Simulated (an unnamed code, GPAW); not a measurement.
# Accuracy in the optics of SnI2 (model structure)

Settings are changed, step by step, from a base run on SnI2 (model structure). The cell was made here by substitution or stacking, whether or not such a phase is known. The cell is first relaxed with the unnamed code.

Method: DFT, PBE, plane-wave PAW (GPAW data sets), scalar-relativistic, RPA, optical limit, in GPAW 26.7.0.

### 1. Starting point

The cell holds 3 atoms: 2 I and 1 Sn. Its edges and angles: a = 4.307 Å, b = 4.307 Å, c = 30.882 Å, α = 90.0°, β = 90.0°, γ = 120.0°. All Ge replaced by Sn in a single layer of GeI2. Vacuum lies along c. The height across the vacuum is the one that the program set for its solve, not the one typed.

### 2. Relaxation

The structure was built or cut out here, so it is relaxed before any spectrum is computed.

This step: DFT, PBE, plane-wave PAW, default files, scalar-relativistic, relaxation (unnamed code).

Input file input.yaml:

```yaml
crystal:
  lattice:
    - [4.3074447241, 0.0, 0.0]
    - [-2.153722362, 3.7303565565, 0.0]
    - [0.0, 0.0, 19.395]
  atoms:
    - { symbol: I, position: [0.0, 0.0, 0.59128295] }
    - { symbol: I, position: [0.6666666667, 0.3333333333, 0.40871705] }
    - { symbol: Sn, position: [0.3333333333, 0.6666666667, 0.5] }
  periodic: [true, true, false]
kpoints:
  mp_grid: { grid: [6, 6, 1] }
scf:
  occupations: { method: fermi_dirac, width: 0.05 }
hamiltonian:
  xc: pbe
output:
  forces: true
  stress: true
relax:
  f_tol: 0.02
  max_steps: 50
  cell: {}
```

On the command line:

```sh
> dft run input.yaml --threads 1 --pin off --max-ram 4096MiB --backend cpu --events-out ev --progress --plain --runs-dir out
```

Numbers of over 12 decimals in the logs are rounded to 6 here.

The program printed:

```text
[...]
F+E_penalty+E_count = -21051.62012001 eV   max|allowed force component| = 2.407e-3 eV/Å   (the final SCF, on the basis selected at the relaxed cell)
  cell:  # Å, volume = 560.4161 Å³
    - [4.577614, -3.067817237157861e-11, 0]
    - [-2.288807, 3.964330, 0]
    - [0, 0, 30.881731261]
  atoms:
    - { symbol: I, position: [1.106976970765402e-18, 1.106976970765404e-18, 0.373759] }
    - { symbol: I, position: [0.666667, 0.333333, 0.254282] }
    - { symbol: Sn, position: [0.333333, 0.666667, 0.314021] }
[key lines of the parts left out:]
SCF converged after 9 iterations
Free energy (F): -21051.620120 eV
Fermi energy:    -4.936261 eV
P = ½ c Tr σ = 0.0021 N/m
```

The job ended after 41 s (1 thread of Arm Neoverse V1, shared host; peak memory 0.65 GiB).

With the open boundary the program solves in a cell lengthened to 30.9 Å along the normal; volumes below are of that cell.

Step by step:

| step | energy less that of the first step (eV) | largest force component (eV/Å) | volume (Å³) |
| --- | --- | --- | --- |
| 1 | 0.0000 | 0.9520 | 496.22 |
| 2 | -0.2333 | 0.0282 | 509.61 |
| 3 | -0.2614 | 0.0252 | 525.09 |
| 4 | -0.2853 | 0.0080 | 556.24 |
| 5 | -0.2856 | 0.0019 | 560.42 |
| 6* | -0.2872 | 0.0024 | 560.42 |

Relaxation steps marked * repeat the geometry before them on a plane-wave basis chosen anew for their cell, so energy and pressure can jump there.

Forces are held to the 12 operations that the run works with; a distortion that breaks them can't arise in this run.

| cell as run | before | after | change |
| --- | --- | --- | --- |
| a (Å) | 4.307 | 4.578 | +6.3 % |
| b (Å) | 4.307 | 4.578 | +6.3 % |

The atoms that moved most (Å, along periodic axes as changes of fractional coordinates times the final cell, across vacuum about the mean position):

| atom | dx | dy | dz | length |
| --- | --- | --- | --- | --- |
| I2 | 0.000 | 0.000 | -0.074 | 0.074 |
| I1 | 0.000 | 0.000 | 0.074 | 0.074 |

Final coordinates:

```xyz
3
Lattice="4.5776 0.0000 0.0000 -2.2888 3.9643 0.0000 0.0000 0.0000 30.8817" Properties=species:S:1:pos:R:3
I     0.0000    0.0000   11.5423
I     2.2888    1.3214    7.8527
Sn    0.0000    2.6429    9.6975
```

The relaxation ends with a largest force component of 0.0024 eV/Å.

### 3. Ground state

First the ground state: is it a metal or has it a gap?

This step: DFT, PBE, plane-wave PAW (GPAW data sets), scalar-relativistic, ground state (GPAW 26.7.0).

The cell differs from the one that the last finished run ended in (c 30.882 → 19.395 Å).

Input file gs.py:

```python
from ase import Atoms
from ase.dft.bandgap import bandgap
from gpaw import GPAW, PW, FermiDirac

atoms = Atoms(['I', 'I', 'Sn'],
              cell=[[4.577613869233, 0.000000000000, 0.000000000000],
                    [-2.288806934616, 3.964329899472, 0.000000000000],
                    [0.000000000000, 0.000000000000, 19.395000000000]],
              scaled_positions=[[0.000000000000, 0.000000000000, 0.595118422800],
                                [0.666666666667, 0.333333333333, 0.404881577200],
                                [0.333333333333, 0.666666666667, 0.500000000000]],
              pbc=[True, True, False])
atoms.calc = GPAW(mode=PW(400), xc='PBE', kpts={'size': (6, 6, 1), 'gamma': True},
                  occupations=FermiDirac(0.05), maxiter=150, txt='gs.txt')
print('energy (eV)', atoms.get_potential_energy())
print('Fermi level (eV)', atoms.calc.get_fermi_level())
print('valence electrons', atoms.calc.get_number_of_electrons())
print('gap (eV)', bandgap(atoms.calc, output=None)[0])
print('direct gap (eV)', bandgap(atoms.calc, direct=True, output=None)[0])
atoms.calc.write('gs.gpw')
```

On the command line:

```sh
> OMP_NUM_THREADS=1 python gs.py
```

The program printed:

```text
__  _  _
 | _ |_)|_||  |
 |__||  | ||/\| - 26.7.0

Versions:
  Python: 3.12.14
  ASE:    3.29.0
  Numpy:  2.5.5
  Scipy:  1.18.1
  Libxc:  7.0.0

Input parameters:
  mode=PW(ecut=400.0),
  kpts=MonkhorstPack(size=(6, 6, 1), gamma=True),
  maxiter=150,
  occupations=Occupations(name='fermi-dirac', width=0.05, fixmagmom=False),
  xc=XC(name='PBE')

Diagonalizing LCAO Hamiltonian
Converting LCAO to pw mode

       I
[...]
|         15 |        -0.095 |     0.000 |
|         16 |        -0.095 |     0.000 |

Gap: 2.072 eV
Transition (v -> c):
  (s=0, k=2, n=13, [0.33, -0.17, 0.00]) -> (s=0, k=0, n=14, [0.00, 0.00, 0.00])
Direct/indirect transitions are different
Direct gap: 2.439 eV
Transition at: (s=0, k=0, n=13, [0.00, 0.00, 0.00])
vacuum-level: 3.002  # V

--- standard output ---
energy (eV) -8.514519
Fermi level (eV) -1.943729
valence electrons 28.0
gap (eV) 2.072064
direct gap (eV) 2.438855
[key lines of the parts left out:]
Converged in 9 steps
Free energy:      -8.514519
dipole moment: (-11.594268, -19.197793, 0.000181)  # |e|*Ang
```

Numbers from this step:

```
energy                 : -8.515 eV
Fermi energy           : -1.944 eV
gap on the k-mesh      : 2.072 eV
direct gap on the mesh : 2.439 eV
electrons              : 28
```

There is a gap, 2.07 eV on this mesh (points off the mesh can give less), so no carriers' term is needed.

### 4. Bands for the response

The response needs many more empty bands than the density does.

This step: DFT, PBE, plane-wave PAW (GPAW data sets), scalar-relativistic, bands at fixed density (GPAW 26.7.0).

Input file nscf.py:

```python
from ase.dft.bandgap import bandgap
from gpaw import GPAW, FermiDirac

calc = GPAW('gs.gpw').fixed_density(kpts={'size': (18, 18, 1), 'gamma': True}, nbands=70, convergence={'bands': 64},
                                    occupations=FermiDirac(0.001), txt='nscf.txt')
print('gap (eV)', bandgap(calc, output=None)[0])
print('direct gap (eV)', bandgap(calc, direct=True, output=None)[0])
print('top band over the Fermi level (eV)', min(calc.get_eigenvalues(kpt=k)[63] for k in range(len(calc.get_ibz_k_points()))) - calc.get_fermi_level())
calc.write('full.gpw', mode='all')
```

On the command line:

```sh
> OMP_NUM_THREADS=1 python nscf.py
```

The program printed:

```text
Diagonalizing LCAO Hamiltonian
Converting LCAO to pw mode
convergence criteria:
- Maximum integral of absolute [eigenst]ate change: 4e-08 eV^2 / valence electron
maximum number of iterations: 150

SCF iterations
|iter     |      energy | eigst |  dens |
|iter:   1||             | +3.58 |       |
|iter:   2||             | +2.17 |       |
|iter:   3||             | +1.20 |       |
[...]
|iter:  21||             | -7.13 |       |
|iter:  22||             | -7.36 |       |
|iter:  23||             | -7.56c|       |
SCF steps: 23
  __  _  _
 | _ |_)|_||  |
 |__||  | ||/\| - 26.7.0

Versions:
  Python: 3.12.14
  ASE:    3.29.0
  Numpy:  2.5.5
  Scipy:  1.18.1
  Libxc:  7.0.0

Input parameters:
  mode=PW(ecut=400.0),
  convergence={'bands': 64},
  gpts=array([24, 24, 90]),
  kpts=MonkhorstPack(size=(18, 18, 1), gamma=True),
  maxiter=150,
  nbands=70,
  occupations=Occupations(name='fermi-dirac', width=0.001, fixmagmom=False),
  parallel={},
  xc=XC(name='PBE')

--- standard output ---
gap (eV) 2.045245
direct gap (eV) 2.434747
top band over the Fermi level (eV) 16.482334
```

Numbers from this step:

```
gap on the k-mesh      : 2.045 eV
direct gap on the mesh : 2.435 eV
```

### 5. Dielectric function, RPA

Local fields let the induced charge screen the field inside the cell, which as a rule lowers ε, most along directions where the density is uneven.

This step: DFT, PBE, plane-wave PAW (GPAW data sets), scalar-relativistic, RPA, optical limit (GPAW 26.7.0).

Input file df.py:

```python
from gpaw.response.df import DielectricFunction

df = DielectricFunction('full.gpw', frequencies={'type': 'nonlinear', 'domega0': 0.03, 'omega2': 8},
                        ecut=50,
                        eta=0.15,
                        nbands=64,
                        truncation='2D',
                        txt='df.txt')
for direction in ['x', 'z']:
    df.get_polarizability(xc='RPA', direction=direction, filename=f'df_{direction}.csv')
```

On the command line:

```sh
> OMP_NUM_THREADS=1 python df.py
```

The program printed:

```text
Using integrator: PointIntegrator
NonLinearFrequencyDescriptor(from 0.000 to 39.674 eV, 434 points)
Nonperiodic BCs:  [False False  True]
Using integrator: PointIntegrator
NonLinearFrequencyDescriptor(from 0.000 to 39.674 eV, 434 points)
Nonperiodic BCs:  [False False  True]

Calculating chi0 body with:
    Ground state adapter containing:
    Number of spins: 1
    Number of kpoints: 324
    Number of irreducible kpoints: 37
    Number of completely occupied states: 14
    Number of partially occupied states: 14

    Linear response parametrization:
    q_c: [0.0, 0.0, 0.0]
[...]
Calculating chi0 optical extensions with:
    Ground state adapter containing:
    Number of spins: 1
    Number of kpoints: 324
    Number of irreducible kpoints: 37
    Number of completely occupied states: 14
    Number of partially occupied states: 14

    Linear response parametrization:
    Number of frequency points: 434
    Planewave cutoff: 50.0
    Number of bands: 64
    Number of planewaves: 305
    Broadening (eta): 0.15
Integrating chi0 head and wings.

Symmetries of q_c:
    Direct symmetries (Uq -> q): 6
    Indirect symmetries (TUq -> q): 6
In total 12 allowed symmetries.

37 groups of equivalent kpoints. 88.580247% reduction.

Integral kind: spectral function wings
```

This step gave:

```
static polarisability along x : 3.004 Å
strongest absorbance peak     : 3.947 eV
peak absorbance               : 17.02 %
```

Values under the direct gap are tails of Lorentzian lines. Table of absorbance of the free sheet, E ∥ x by photon energy; read off at these points:

| photon energy (eV) | absorbance of the free sheet, E ∥ x (%) |
| --- | --- |
| 0.00 | 0 |
| 0.50 | 0.00877 |
| 1.00 | 0.0396 |
| 1.50 | 0.112 |
| 2.00 | 0.301 |
| 2.50 | 1.28 |
| 3.00 | 5.73 |
| 3.50 | 11.6 |
| 3.94 | 17.0 |
| 4.00 | 16.8 |
| 4.50 | 10.5 |
| 5.00 | 11.8 |
| 5.12 | 12.5 |
| 5.50 | 4.78 |
| 6.00 | 3.72 |
| 6.50 | 2.62 |
| 7.00 | 3.31 |
| 7.50 | 6.62 |
| 7.91 | 7.03 |
| 8.00 | 6.83 |
| 8.50 | 5.94 |
| 9.00 | 5.25 |
| 9.50 | 5.44 |
| 10.00 | 5.29 |
| 10.50 | 7.34 |
| 11.00 | 5.75 |
| 11.50 | 4.37 |
| 12.00 | 4.29 |
| 12.50 | 3.86 |
| 13.00 | 3.45 |
| 13.50 | 3.16 |
| 14.00 | 2.78 |
| 14.50 | 2.70 |
| 15.00 | 2.69 |
| 15.50 | 2.69 |
| 16.00 | 3.85 |

### 6. Fewer bands

The geometry of step 5 again, with the band count changed.

How many empty bands does the window need?

df.py: that of step 5 with these lines changed.

```diff
@@ -5,6 +5,6 @@
                         eta=0.15,
-                        nbands=64,
+                        nbands=30,
                         truncation='2D',
                         txt='df.txt')
-for direction in ['x', 'z']:
+for direction in ['x']:
     df.get_polarizability(xc='RPA', direction=direction, filename=f'df_{direction}.csv')
```

On the command line:

```sh
> OMP_NUM_THREADS=1 python df.py
```

The program printed:

```text
Using integrator: PointIntegrator
NonLinearFrequencyDescriptor(from 0.000 to 31.689 eV, 401 points)
Nonperiodic BCs:  [False False  True]
Using integrator: PointIntegrator
NonLinearFrequencyDescriptor(from 0.000 to 31.689 eV, 401 points)
Nonperiodic BCs:  [False False  True]

Calculating chi0 body with:
    Ground state adapter containing:
    Number of spins: 1
    Number of kpoints: 324
    Number of irreducible kpoints: 37
    Number of completely occupied states: 14
    Number of partially occupied states: 14

    Linear response parametrization:
    q_c: [0.0, 0.0, 0.0]
[...]
Calculating chi0 optical extensions with:
    Ground state adapter containing:
    Number of spins: 1
    Number of kpoints: 324
    Number of irreducible kpoints: 37
    Number of completely occupied states: 14
    Number of partially occupied states: 14

    Linear response parametrization:
    Number of frequency points: 401
    Planewave cutoff: 50.0
    Number of bands: 30
    Number of planewaves: 305
    Broadening (eta): 0.15
Integrating chi0 head and wings.

Symmetries of q_c:
    Direct symmetries (Uq -> q): 6
    Indirect symmetries (TUq -> q): 6
In total 12 allowed symmetries.

37 groups of equivalent kpoints. 88.580247% reduction.

Integral kind: spectral function wings
```

This step gave:

```
static polarisability along x : 2.975 Å
strongest absorbance peak     : 3.956 eV
```

The runs together. Absorbance of the free sheet against photon energy; read off at these points:

| photon energy (eV) | base run (%) | fewer bands (%) |
| --- | --- | --- |
| 0.00 | 0 | 0 |
| 0.50 | 0.00877 | 0.00869 |
| 1.00 | 0.0396 | 0.0392 |
| 1.50 | 0.112 | 0.111 |
| 2.00 | 0.301 | 0.297 |
| 2.50 | 1.28 | 1.25 |
| 3.00 | 5.73 | 5.59 |
| 3.50 | 11.6 | 11.3 |
| 3.94 | 17.0 | 17.0 |
| 4.00 | 16.8 | 16.9 |
| 4.50 | 10.5 | 10.5 |
| 5.00 | 11.8 | 11.9 |
| 5.12 | 12.5 | 13.1 |
| 5.50 | 4.78 | 5.29 |
| 6.00 | 3.72 | 3.87 |
| 6.50 | 2.62 | 2.69 |
| 7.00 | 3.31 | - |
| 7.50 | 6.62 | - |
| 7.91 | 7.03 | - |
| 8.00 | 6.83 | - |
| 8.50 | 5.94 | - |
| 9.00 | 5.25 | - |
| 9.50 | 5.44 | - |
| 10.00 | 5.29 | - |
| 10.50 | 7.34 | - |
| 11.00 | 5.75 | - |
| 11.50 | 4.37 | - |
| 12.00 | 4.29 | - |
| 12.50 | 3.86 | - |
| 13.00 | 3.45 | - |
| 13.50 | 3.16 | - |
| 14.00 | 2.78 | - |
| 14.50 | 2.70 | - |
| 15.00 | 2.69 | - |
| 15.50 | 2.69 | - |
| 16.00 | 3.85 | - |

The static polarisability goes from 3.00 to 2.98 Å and the strongest peak goes from 3.95 to 3.96 eV.

### 7. Scissors of 0.5 eV

The gap is opened by hand; the transitions move up and the static response falls.

df.py: that of step 6 with these lines changed.

```diff
@@ -5,4 +5,5 @@
                         eta=0.15,
-                        nbands=30,
+                        nbands=64,
                         truncation='2D',
+                        eshift=0.5,
                         txt='df.txt')
```

On the command line:

```sh
> OMP_NUM_THREADS=1 python df.py
```

The program printed:

```text
Using integrator: PointIntegrator
NonLinearFrequencyDescriptor(from 0.000 to 39.674 eV, 434 points)
Nonperiodic BCs:  [False False  True]
Using integrator: PointIntegrator
NonLinearFrequencyDescriptor(from 0.000 to 39.674 eV, 434 points)
Nonperiodic BCs:  [False False  True]

Calculating chi0 body with:
    Ground state adapter containing:
    Number of spins: 1
    Number of kpoints: 324
    Number of irreducible kpoints: 37
    Number of completely occupied states: 14
    Number of partially occupied states: 14

    Linear response parametrization:
    q_c: [0.0, 0.0, 0.0]
[...]
Calculating chi0 optical extensions with:
    Ground state adapter containing:
    Number of spins: 1
    Number of kpoints: 324
    Number of irreducible kpoints: 37
    Number of completely occupied states: 14
    Number of partially occupied states: 14

    Linear response parametrization:
    Number of frequency points: 434
    Planewave cutoff: 50.0
    Number of bands: 64
    Number of planewaves: 305
    Broadening (eta): 0.15
Integrating chi0 head and wings.

Symmetries of q_c:
    Direct symmetries (Uq -> q): 6
    Indirect symmetries (TUq -> q): 6
In total 12 allowed symmetries.

37 groups of equivalent kpoints. 88.580247% reduction.

Integral kind: spectral function wings
```

This step gave:

- static polarisability along x: 2.714 Å
- strongest absorbance peak: 4.444 eV
- peak absorbance: 18.84 %

The runs together. The absorbance of the free sheet by photon energy; read off at these points:

| photon energy (eV) | base run (%) | scissors of 0.5 eV (%) |
| --- | --- | --- |
| 0.00 | 0 | 0 |
| 0.50 | 0.00877 | 0.00599 |
| 1.00 | 0.0396 | 0.0262 |
| 1.50 | 0.112 | 0.0691 |
| 2.00 | 0.301 | 0.160 |
| 2.50 | 1.28 | 0.387 |
| 3.00 | 5.73 | 1.54 |
| 3.50 | 11.6 | 6.64 |
| 3.94 | 17.0 | 12.4 |
| 4.00 | 16.8 | 13.1 |
| 4.42 | 11.0 | 18.8 |
| 4.50 | 10.5 | 18.6 |
| 5.00 | 11.8 | 11.6 |
| 5.12 | 12.5 | 11.8 |
| 5.50 | 4.78 | 12.9 |
| 6.00 | 3.72 | 5.25 |
| 6.50 | 2.62 | 4.05 |
| 7.00 | 3.31 | 2.83 |
| 7.50 | 6.62 | 3.56 |
| 7.91 | 7.03 | 6.55 |
| 8.00 | 6.83 | 7.03 |
| 8.50 | 5.94 | 7.26 |
| 9.00 | 5.25 | 6.30 |
| 9.50 | 5.44 | 5.55 |
| 10.00 | 5.29 | 5.75 |
| 10.50 | 7.34 | 5.57 |
| 11.00 | 5.75 | 7.70 |
| 11.50 | 4.37 | 6.08 |
| 12.00 | 4.29 | 4.61 |
| 12.50 | 3.86 | 4.52 |
| 13.00 | 3.45 | 4.05 |
| 13.50 | 3.16 | 3.62 |
| 14.00 | 2.78 | 3.31 |
| 14.50 | 2.70 | 2.90 |
| 15.00 | 2.69 | 2.82 |
| 15.50 | 2.69 | 2.81 |
| 16.00 | 3.85 | 2.81 |

The static polarisability goes from 3.00 to 2.71 Å and the strongest peak goes from 3.95 to 4.44 eV.

(Part 1 of 2 ends here.)

[Machine, clock and banner lines and Python warnings are left out of the logs.]

[Logs are printed without paths, hosts, clocks, repeated set-up lines and the standing remarks that a program may print on its own settings, such as how far it seeks lower states.]

[Hosts, paths, dates, database ids (printed as entryN), source tags and the programs' standing remarks are cut or masked in the printed files.]
